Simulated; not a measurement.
# Lattice dynamics of ZrCu (Pm-3m)

Wanted: vibrations and spectra of ZrCu (Pm-3m); the cell is already relaxed. After the zone centre comes a 4×4×4 q mesh on a 16×16×16 k mesh.

Program: an electronic-structure code. Level of theory: DFT PBEsol, scalar-relativistic, plane waves, PAW; PAW set soft_1. Results are calculated unless marked as measured.

### 1. The structure

The structure is cubic, space group Pm-3m (No. 221). The conventional cell has a = 3.225 Å, b = 3.225 Å, c = 3.225 Å, α = 90.00°, β = 90.00°, γ = 90.00°. Zr has 8 Cu at 2.79 Å nearest. Nearest to Cu lie 8 Zr at 2.79 Å. Farther neighbours are not listed.

### 2. Modes at Γ

The cell comes from relaxations at this level that are not shown. The zone centre comes first: it holds the modes that light can see, as far as symmetry allows. No field response is asked, since the mesh shows no gap.

Contents of input.yaml:

```yaml
crystal:
  lattice:
    - [3.2250666623, 0.0, 0.0]
    - [0.0, 3.2250666623, 0.0]
    - [0.0, 0.0, 3.2250666623]
  atoms:
    - { symbol: Zr, position: [0.5, 0.5, 0.5] }
    - { symbol: Cu, position: [0.0, 0.0, 0.0] }
kpoints:
  mp_grid: { grid: [16, 16, 16] }
hamiltonian:
  xc: pbesol
  pseudopotentials: { kind: paw, paw: { folder: soft_1 }, xc_functional: pbe }
scf:
  occupations: { method: methfessel_paxton, width: 0.2 }
output:
  eigenvalues: true
phonons:
  method: dfpt
```

On the command line:

```bash
dft run input.yaml --threads 4 --pin off --max-ram 10240MiB --backend cpu --events-out ev --progress --plain --runs-dir out
```

Numbers of over 12 decimals in the logs are rounded to 6 here.

The program printed:

```text
Engine: dft, aarch64-unknown-linux-gnu
Pseudopotentials: kind: paw
Pseudopotential: Zr, paw, valence charge 12, recommended cutoff 420 eV (normal), soft_1/Zr.paw
Pseudopotential: Cu, paw, valence charge 19, recommended cutoff 420 eV (normal), soft_1/Cu.paw
Functional definition: PBEsol
  exchange = pbesol_x
  correlation = pbesol_c
Crystal: 2 atoms, lattice volume = 33.544 Å³
Basis set: ecut = 420 eV, 691 PW (Γ), exchange–correlation on 48×48×48 points (8 copies of the dense FFT grid, shifted against one another)
Bands: 20, of which v1, the nominal top of the filled ones, is band 16 counted from 1 (15 counted from 0)
Symmetry: 48 space group operations
k-points: 405 of 4096 (irreducible under 8 space group operations, time reversal used)
Non-local potential: Zr, projectors of the file, l = 0: 3, l = 1: 2, l = 2: 2, l = 3: 1
Non-local potential: Cu, projectors of the file, l = 0: 3, l = 1: 2, l = 2: 3, l = 3: 1
PAW form: soft (Blöchl's): semilocal exchange-correlation on the pseudo side does not see the compensation charge
PAW frozen core: Zr, regenerated for the run's functional, and the local potential with it (the file was generated under x = pbe(κ = 0.804, μ = 0.219515), c = pbe(β = 0.066725))
PAW frozen core: Cu, regenerated for the run's functional, and the local potential with it (the file was generated under x = pbe(κ = 0.804, μ = 0.219515), c = pbe(β = 0.066725))
PAW one-centre angular grid: Zr, 590 points (default); XC on 64 Gauss nodes
PAW one-centre angular grid: Cu, 590 points (default); XC on 64 Gauss nodes
Initial density: superposition of atomic densities (chi_scale 0.1, normalization cell, long waves kept (reshape's long-wave potential 0.00 eV rms))
Initial wavefunctions: pseudopotential atomic-orbital guess
Functional: x = pbesol(κ = 0.804, μ = 0.123457), c = pbesol(β = 0.046)
SCF iter   1: F=—  HF=-10729.455066 eV  |F-HF|=—  |Δ(HF+E_count)|=         —  Δρ=9.41e-1  dr2=2.43e2  ethr=3.10e-3  ⟨swp⟩=4.2  Hψ=30010  notcnv=0
preconditioner: auto → none  [metal: Δε(μ)=0.003 eV  Ē_g=4.507 eV  σ=0.200 eV  W_gap=0.01  n_scr=6 (ndim 8)  ℏωp=24.8 eV  f_vac=0.000  D(μ)=7.49/eV (n_scr^D=146)  sad-step TF]
SCF iter   2: F=—  HF=-10721.249565 eV  |F-HF|=—  |Δ(HF+E_count)|=    8.21e0  S|Δr|=    0.00e0  Δρ=4.62e-1  dr2=6.39e1  ethr=3.10e-3  ⟨swp⟩=2.0  Hψ=19440  notcnv=0
SCF iter   3: F=—  HF=-10718.285643 eV  |F-HF|=—  |Δ(HF+E_count)|=    2.96e0  S|Δr|=    0.00e0  Δρ=1.54e-1  dr2=6.86e0  ethr=3.10e-3  ⟨swp⟩=2.1  Hψ=15570  notcnv=0
SCF iter   4: F=—  HF=-10717.855715 eV  |F-HF|=—  |Δ(HF+E_count)|=   4.30e-1  S|Δr|=    0.00e0  Δρ=7.00e-2  dr2=1.60e0  ethr=3.10e-3  ⟨swp⟩=1.9  Hψ=12332  notcnv=0
SCF iter   5: F=—  HF=-10717.665882 eV  |F-HF|=—  |Δ(HF+E_count)|=   1.90e-1  S|Δr|=    0.00e0  Δρ=1.54e-2  dr2=4.29e-2  ethr=3.10e-3  ⟨swp⟩=2.3  Hψ=12149  notcnv=0
SCF iter   6: F=—  HF=-10717.670948 eV  |F-HF|=—  |Δ(HF+E_count)|=   5.07e-3  S|Δr|=    0.00e0  Δρ=1.15e-2  dr2=4.41e-2  ethr=1.39e-4  ⟨swp⟩=1.6  Hψ=12882  notcnv=0
SCF iter   7: F=—  HF=-10717.664930 eV  |F-HF|=—  |Δ(HF+E_count)|=   6.02e-3  S|Δr|=    0.00e0  Δρ=1.97e-3  dr2=1.09e-3  ethr=1.39e-4  ⟨swp⟩=1.4  Hψ=8313  notcnv=0
SCF iter   8: F=—  HF=-10717.664840 eV  |F-HF|=—  |Δ(HF+E_count)|=   8.98e-5  S|Δr|=    0.00e0  Δρ=3.81e-4  dr2=3.64e-5  ethr=3.50e-6  ⟨swp⟩=2.2  Hψ=10457  notcnv=0
SCF iter   9: F=—  HF=-10717.664837 eV  |F-HF|=—  |Δ(HF+E_count)|=   3.34e-6  S|Δr|=    0.00e0  Δρ=9.38e-5  dr2=2.74e-6  ethr=1.17e-7  ⟨swp⟩=1.5  Hψ=8657  notcnv=0
SCF iter  10: F=—  HF=-10717.664836 eV  |F-HF|=—  |Δ(HF+E_count)|=   6.32e-7  S|Δr|=    0.00e0  Δρ=4.78e-5  dr2=6.64e-7  ethr=8.85e-9  ⟨swp⟩=1.6  Hψ=8492  notcnv=0
SCF iter  11: F=—  HF=-10717.664836 eV  |F-HF|=—  |Δ(HF+E_count)|=   8.29e-8  S|Δr|=    0.00e0  Δρ=1.70e-6  dr2=6.92e-10  ethr=2.14e-9  ⟨swp⟩=2.1  Hψ=10394  notcnv=0
SCF iter  12: F=-10717.664836 eV  HF=-10717.664836 eV  |F-HF|=0.00e0  |Δ(HF+E_count)|=  3.82e-11  S|Δr|=    0.00e0  Δρ=1.99e-7  dr2=3.59e-12  ethr=1.00e-12  ⟨swp⟩=4.2  Hψ=40770  notcnv=0
SCF 1 converged in 12 iterations: F = -10717.664836 eV  dr2 = 3.59e-12
  greatest PAW one-centre occupation: 1.000 electrons in one spin orbital (limit 2), on the Cu atom at site 1 (counted from 0), in its partial waves of l = 0
DFPT response loops at Γ: preconditioner auto → Kerker (q_TF=auto, 2.693 Å⁻¹) (partly filled bands, converged f_vac=0.000); β = 1.00, the filter's whole step (`scf.mixing.beta` (0.50) is not read by the response loops under this deck's `scf.mixing.preconditioner`; to damp them name `kerker` or `kerker_dos`, under which they read `scf.mixing.beta`, and type it under 1.00, their step now; both keys bind the ground state too); Broyden in place of MSR1
SCF converged after 12 iterations
Stability not checked: this state was not tested for a lower state beside it, because cold or Methfessel-Paxton smearing, or corrected tetrahedra, fill the levels in a way that the test cannot read (fill_not_monotonic; see scf.lower_state_search)
Free energy (F): -10717.664836 eV
Harris-Foulkes:  -10717.664836 eV  (|F-HF|=0.00e0)
Internal energy: -10717.657739 eV  (E = F + TS)
E sigma→0 (E₀):  -10717.663062 eV
Entropy (-TS):   -0.007097 eV (-3.549 meV/atom)
Fermi energy:    15.437585 eV
--- Per-component energies (eV) ---
  E_band       = -469.980380
  E_kinetic    = 580.709890
  E_local      = -5765.898297  (includes V_loc(G=0)·N_el)
  E_nonlocal   = 964.303188
  E_hartree    = 2428.606829
  E_xc         = -223.151149
  E_vxc        = -272.475720  (∫ρ·V_xc dr)
  E_paw        = -4687.486827  (= ΣΔE_a)
  E_vpaw       = -833.834072  (= ΣTr[D̂ρ^β])
  E_aug_tail   = 0.000920  (compensation charges beyond the density's cutoff)
  E_ewald      = -4015.114217
  E_core_change = 0.371924  (= ΣΔE_core)
  E_smearing   = -0.007097  (= −TS)
  E_closure    = -0.000000  (closes the sum)
  Σ components = -10717.664836   (vs F -10717.664836, Δ=0.00e0)
--- Band table (eV; the first three rows and the last of 405) ---
  k-point 0: bands = [... 12 lower, 12.3496, 12.3496, 15.3528, 15.3528, 19.5600, 19.5600, 19.5600, 22.4322]
  k-point 1: bands = [... 12 lower, 12.3470, 12.3549, 15.3359, 15.3715, 19.3100, 19.3100, 19.5549, 22.1729]
  k-point 2: bands = [... 12 lower, 12.3402, 12.3700, 15.2859, 15.4087, 18.7633, 18.7633, 19.5403, 21.5635]
  k-point 404: bands = [... 12 lower, 12.8185, 12.9126, 12.9126, 12.9126, 18.0806, 21.0036, 21.0036, 22.7431]
--- Phonons (Γ-DFPT): 2 representative perturbations + reference, on 405 of 4096 k-points (Σ response iterations 7) ---
  k mesh reduced under 8 symmetry operations, with k and −k counted as one. Each operation leaves every solved perturbation unchanged. A smaller set is not used because it would not reduce the number of displacements times k-points to solve
  ASR residual: 9.677e-5 → 0.000e0 eV/Å²; symmetrization residual: 4.233e-6 eV/Å²
  ASR residual per site (eV/Å²): 8.38e-5 9.68e-5
  Γ frequencies (cm⁻¹): 0.00 0.00 0.00 159.19 159.19 159.19
  non-analytic LO–TO correction: not included (Born effective charges unavailable; polar crystals: no LO–TO splitting at Γ)
```

Run time: 21 s. Hardware: 4 threads of Arm Neoverse V1, shared host; peak memory 1.1 GiB; 80 s of CPU time.

The column dr2 measures how far the density is from self-consistency, as an energy; F and HF (Harris–Foulkes) agree once it is small.

This step gave:

| Quantity | Value |
| --- | --- |
| volume per atom | 16.77 Å³ |
| gap on the k-mesh | 0 eV |
| sum-rule residual before enforcement | 9.68e-5 eV/Å² |
| point group | m-3m |
| highest optical mode at the zone centre (no LO-TO term) | 159.2 cm⁻¹ |
| lowest optical zone-centre mode | 159.2 cm⁻¹ |

Patterns of degenerate modes are one choice out of their space. Modes at Γ, with each element's share of the kinetic energy:

```csv
mode,frequency (cm⁻¹),symmetry,Zr %,Cu %
1,0.0,acoustic,59,41
2,0.0,acoustic,59,41
3,0.0,acoustic,59,41
4,159.2,T1u,41,59
5,159.2,T1u,41,59
6,159.2,T1u,41,59
```

Displacements in mode 4 (159.2 cm⁻¹), the largest set to 1:
```
Zr1  0.00 -0.70 -0.26
Cu2  0.00  1.00  0.37
```

Before it was imposed, the acoustic sum rule was missed by 9.7e-5 eV/Å². Small misses are needed for a sound result but don't prove that mesh and cutoff are converged. The lowest optical mode is real, 159 cm⁻¹.

### 3. Phonons on a q mesh

Stability and thermal properties need the whole zone. Linear response on a 4×4×4 q mesh gives force constants as far as a supercell of that size would.

input.yaml: that of step 2 with these lines changed.

```diff
@@ -19 +19,8 @@
   method: dfpt
+  qmesh: [4, 4, 4]
+  temperatures: { t_max: 1000, t_step: 50 }
+  qpath:
+    path:
+      - [[0.0, 0.0, 0.0], [0.0, 0.5, 0.0], [0.5, 0.5, 0.0], [0.0, 0.0, 0.0], [0.5, 0.5, 0.5], [0.0, 0.5, 0.0]]
+      - [[0.5, 0.5, 0.5], [0.5, 0.5, 0.0]]
+    npoints: 10
```

The program printed:

```text
[...]
Crystal: 2 atoms, lattice volume = 33.544 Å³
Basis set: ecut = 420 eV, 691 PW (Γ), exchange–correlation on 48×48×48 points (8 copies of the dense FFT grid, shifted against one another)
Bands: 20, of which v1, the nominal top of the filled ones, is band 16 counted from 1 (15 counted from 0)
Symmetry: 48 space group operations
k-points: 165 of 4096
[...]
SCF iter   1: F=—  HF=-10729.455052 eV  |F-HF|=—  |Δ(HF+E_count)|=         —  Δρ=9.41e-1  dr2=2.43e2  ethr=3.10e-3  ⟨swp⟩=4.2  Hψ=12242  notcnv=0
[...]
SCF iter  12: F=-10717.664836 eV  HF=-10717.664836 eV  |F-HF|=1.82e-12  |Δ(HF+E_count)|=  6.18e-11  S|Δr|=    0.00e0  Δρ=2.02e-7  dr2=3.94e-12  ethr=1.00e-12  ⟨swp⟩=4.2  Hψ=16510  notcnv=0
SCF 1 converged in 12 iterations: F = -10717.664836 eV  dr2 = 3.94e-12
[...]
phonons: the bands overlap, so this run is a metal and interpolates without the dipole-dipole term. If the crystal is really an insulator or semiconductor, its LO-TO splitting is missing
NSCF: frozen V_eff on 165 k-points
[...]
DFPT response loops at q = (0, 0, 0) (fractional): preconditioner auto → Kerker (q_TF=auto, 2.693 Å⁻¹) (partly filled bands, converged f_vac=0.000); β = 1.00, the filter's whole step (`scf.mixing.beta` (0.50) is not read by the response loops under this deck's `scf.mixing.preconditioner`; to damp them name `kerker` or `kerker_dos`, under which they read `scf.mixing.beta`, and type it under 1.00, their step now; both keys bind the ground state too); Broyden in place of MSR1
[...]
SCF converged after 12 iterations
[...]
Free energy (F): -10717.664836 eV
[...]
Internal energy: -10717.657739 eV  (E = F + TS)
E sigma→0 (E₀):  -10717.663062 eV
Entropy (-TS):   -0.007097 eV (-3.549 meV/atom)
Fermi energy:    15.437585 eV
[...]
--- Band table (eV; the first three rows and the last of 165) ---
  k-point 0: bands = [... 12 lower, 12.3496, 12.3496, 15.3528, 15.3528, 19.5600, 19.5600, 19.5600, 22.4322]
  k-point 1: bands = [... 12 lower, 12.3470, 12.3549, 15.3359, 15.3715, 19.3100, 19.3100, 19.5549, 22.1729]
  k-point 2: bands = [... 12 lower, 12.3402, 12.3700, 15.2859, 15.4087, 18.7633, 18.7633, 19.5403, 21.5635]
  k-point 164: bands = [... 12 lower, 12.8185, 12.9126, 12.9126, 12.9126, 18.0806, 21.0036, 21.0036, 22.7431]
--- Phonons (Γ-DFPT): 2 representative perturbations + reference (Σ response iterations 7) ---
  ASR residual: 9.765e-5 → 0.000e0 eV/Å²; symmetrization residual: 3.199e-6 eV/Å²
  ASR residual per site (eV/Å²): 8.71e-5 9.76e-5
  Γ frequencies (cm⁻¹): 0.00 0.00 0.00 159.19 159.19 159.19
--- Phonons (arbitrary-q DFPT): 10 irreducible q on the 4×4×4 mesh ---
  q = [0.0000, 0.0000, 0.0000] (star 1, of the zone-centre solve; hermiticity 1.83e-6, symmetrization 7.44e-13): -0.00 -0.00 0.00 159.19 159.19 159.19
  q = [0.0000, 0.0000, 0.2500] (star 6, 4 solved perturbations in 4032 linear systems a pass and spin channel, the states on 1296 of 4096 k-point pairs; hermiticity 1.47e-6, symmetrization 2.12e-13): 60.52 60.52 92.40 151.67 151.67 157.31
[...]
q = [0.0000, 0.2500, -0.5000] (star 12, 6 solved perturbations on 1296 of 4096 k-point pairs; hermiticity 1.02e-7, symmetrization 8.90e-14): -51.76 84.45 105.65 122.05 176.26 203.02
[...]
sum rule: each row above includes the acoustic sum rule's correction from the zone centre's row sums; it moved no ω² by more than (0.65 cm⁻¹)²
  mesh force constants: q→R imaginary residual 2.21e-18; ASR residual 9.765e-5 → 0.000e0 eV/Å²; symmetrization residual 3.109e-15 eV/Å²
  interpolated dispersion: 62 rows × 6 modes
  density of states and harmonic sums: on the 20×20×20 q-mesh, interpolated from the force constants of a 4×4×4 supercell (no non-analytic term)
  largest difference from the sums on the solved wave vectors: F 6.00e-2 eV, S 7.10e-5 and C_V 1.39e-5 eV/K
  zero-point energy: 0.043169 eV/cell   skipped modes (ω ≤ 0): 159, of them read as no rigid motion or as one in doubt: 156 (5.753e-1 modes/cell left out, lowest -61.82 cm⁻¹)   left out of the sums: 9.59e-2 of the cell's modes: C_V's classical limit lies that fraction below 3 k_B per atom; for a crystal, a wire or a layer, F and S can be off by more, and a phonons.interpolated_qmesh denser along its periods is the remedy for the sampling
```

Wall time 11 min (4 threads); peak memory 3.8 GiB.

Numbers from this step:

* sum-rule residual before enforcement: 9.76e-5 eV/Å²
* lowest frequency on the path: -61.82 cm⁻¹
* highest frequency on the path or at a solved wavevector: 203.0 cm⁻¹
* lowest mode on the q mesh (acoustic modes at Γ apart): -60.19 cm⁻¹

Frequencies (cm⁻¹) solved at each irreducible wavevector; negative means imaginary. Frequencies by wavevector, by row:

```csv
q in reciprocal lattice units,star,mode 1,mode 2,mode 3,mode 4,mode 5,mode 6
0 0 0,1,0,0,0,159.2,159.2,159.2
0 0 0.25,6,60.5,60.5,92.4,151.7,151.7,157.3
0 0 -0.5,3,93.2,118.7,118.7,123.7,123.7,196.9
0 0.25 0.25,12,-23,74.8,106.7,140.5,155,176.8
0 0.25 -0.5,12,-51.8,84.5,105.7,122,176.3,203
0 -0.5 -0.5,3,-60.2,-60.2,99.1,113.9,197.7,197.7
0.25 0.25 0.25,8,65.9,69.7,69.7,169.6,169.6,169.7
0.25 0.25 -0.5,12,-50.8,88.3,116.7,154.4,173.3,201.1
0.25 -0.5 -0.5,6,57.3,57.3,117.7,142.3,201.7,201.7
-0.5 -0.5 -0.5,1,102.4,102.4,102.4,202.9,202.9,202.9
```

[end of part 1 of 2]

[Logs are printed without paths, hosts, clocks, repeated set-up lines and the standing remarks that a program may print on its own settings, such as how far it seeks lower states.]

[Hosts, paths, dates, database ids (printed as entryN), source tags and the programs' standing remarks are cut or masked in the printed files.]
